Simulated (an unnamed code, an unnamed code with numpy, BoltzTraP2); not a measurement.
# AgCl (Chlorargyrite): Seebeck coefficient, 300 K against p-type doping, fitted and tested on a withheld row

The database entry behind the starting cell differs from later determinations by our own check (an axis about 1.4 % short against later determinations), so it need not match the best structure at ambient conditions.

System: AgCl (Chlorargyrite), 1 Ag and 1 Cl in the cell, space group Fm-3m. Cell as run: a = 3.786, b = 3.786, c = 3.786 Å, angles 60.0, 60.0, 60.0°, 2 atoms. From the study “Carriers in AgCl (Chlorargyrite)”.

Method: DFT LDA, scalar-relativistic, plane waves, PAW (unnamed code). Settings shared by all rows: cutoff 420 eV. Semilocal functionals usually give gaps that are too small, and light masses that are too light along with them. Spin–orbit coupling is left out, which can shift and split bands of the heavier elements.

Boltzmann transport in rigid bands with a constant relaxation time, without phonon drag. Mean of the diagonal.

The table, with one value held back:

| p-type doping (cm⁻³) | Seebeck coefficient, 300 K (μV/K) |
| --- | --- |
| 1.000e17 | ? |
| 1.000e18 | 715.5 |
| 3.000e18 | 620.9 |
| 1.000e19 | 517.4 |
| 3.000e19 | 423.4 |
| 1.000e20 | 322.0 |
| 3.000e20 | 233.5 |
| 1.000e21 | 146.8 |

What Seebeck coefficient, 300 K should the row at p-type doping = 1.000e17 cm⁻³ hold? Fit a suitable law to the other rows.

**Law.** For a non-degenerate semiconductor the Seebeck coefficient moves by (k/e) ln 10 = 198 μV/K for each decade of carriers, a straight line in log10 n. Only rows with |S| over 200 μV/K (a picked bound, near the onset of degeneracy) and past any maximum of |S| are used. In symbols, S = c0 + c1 log10 n, with Seebeck coefficient, 300 K in μV/K.

**Fit.** Least squares on 6 rows: the means are 19.2385 for log10 n and 472.117 for the value; the sums about the means are Sxx = 4.34129 and Sxy = -846.988. So c1 = Sxy/Sxx = -195.1 and c0 = 472.117 − c1 × 19.2385 = 4225.56.

| p-type doping (cm⁻³) | log10 n | computed | fit | computed − fit |
| --- | --- | --- | --- | --- |
| 1.000e18 | 18 | 715.5 | 713.76 | 1.74 |
| 3.000e18 | 18.477 | 620.9 | 620.70 | 0.20 |
| 1.000e19 | 19 | 517.4 | 518.66 | -1.26 |
| 3.000e19 | 19.477 | 423.4 | 425.60 | -2.20 |
| 1.000e20 | 20 | 322.0 | 323.56 | -1.56 |
| 3.000e20 | 20.477 | 233.5 | 230.50 | 3.00 |

The slope is -195 μV/K a decade, 98 % of the non-degenerate 198.

**Prediction.** At p-type doping = 1.000e17 cm⁻³, log10 n = 17, so the law predicts 908.86 μV/K. The computed value is 913.9 μV/K, 5.04 above the prediction (0.6 % of it). The row lies beyond the fitted rows, so this is an extrapolation. The miss is 2.7 times the rms residual of the fit, 1.87.

Measured cost of this study's runs, whether or not they are used above (unnamed code, LDA, AgCl, 2 atoms, cutoff 420 eV), all on 2 threads of Arm Neoverse V2, shared host:

| run | k-mesh | dense mesh | runs | wall time |
| --- | --- | --- | --- | --- |
| SCF | 6×6×6 | – | 1 | 0.64 s |
| cell relaxation | 8×8×8 | – | 3 | 1.3 to 3 s each |
| SCF, dense-mesh levels and bands, from a saved state | 8×8×8 | 22×22×22 | 1 | 4.1 s |
| SCF and states at listed k-points, from a saved state | 8×8×8 | – | 1 | 2.2 s |

[Hosts, paths, dates, database ids (printed as entryN), source tags and the programs' standing remarks are cut or masked in the printed files.]
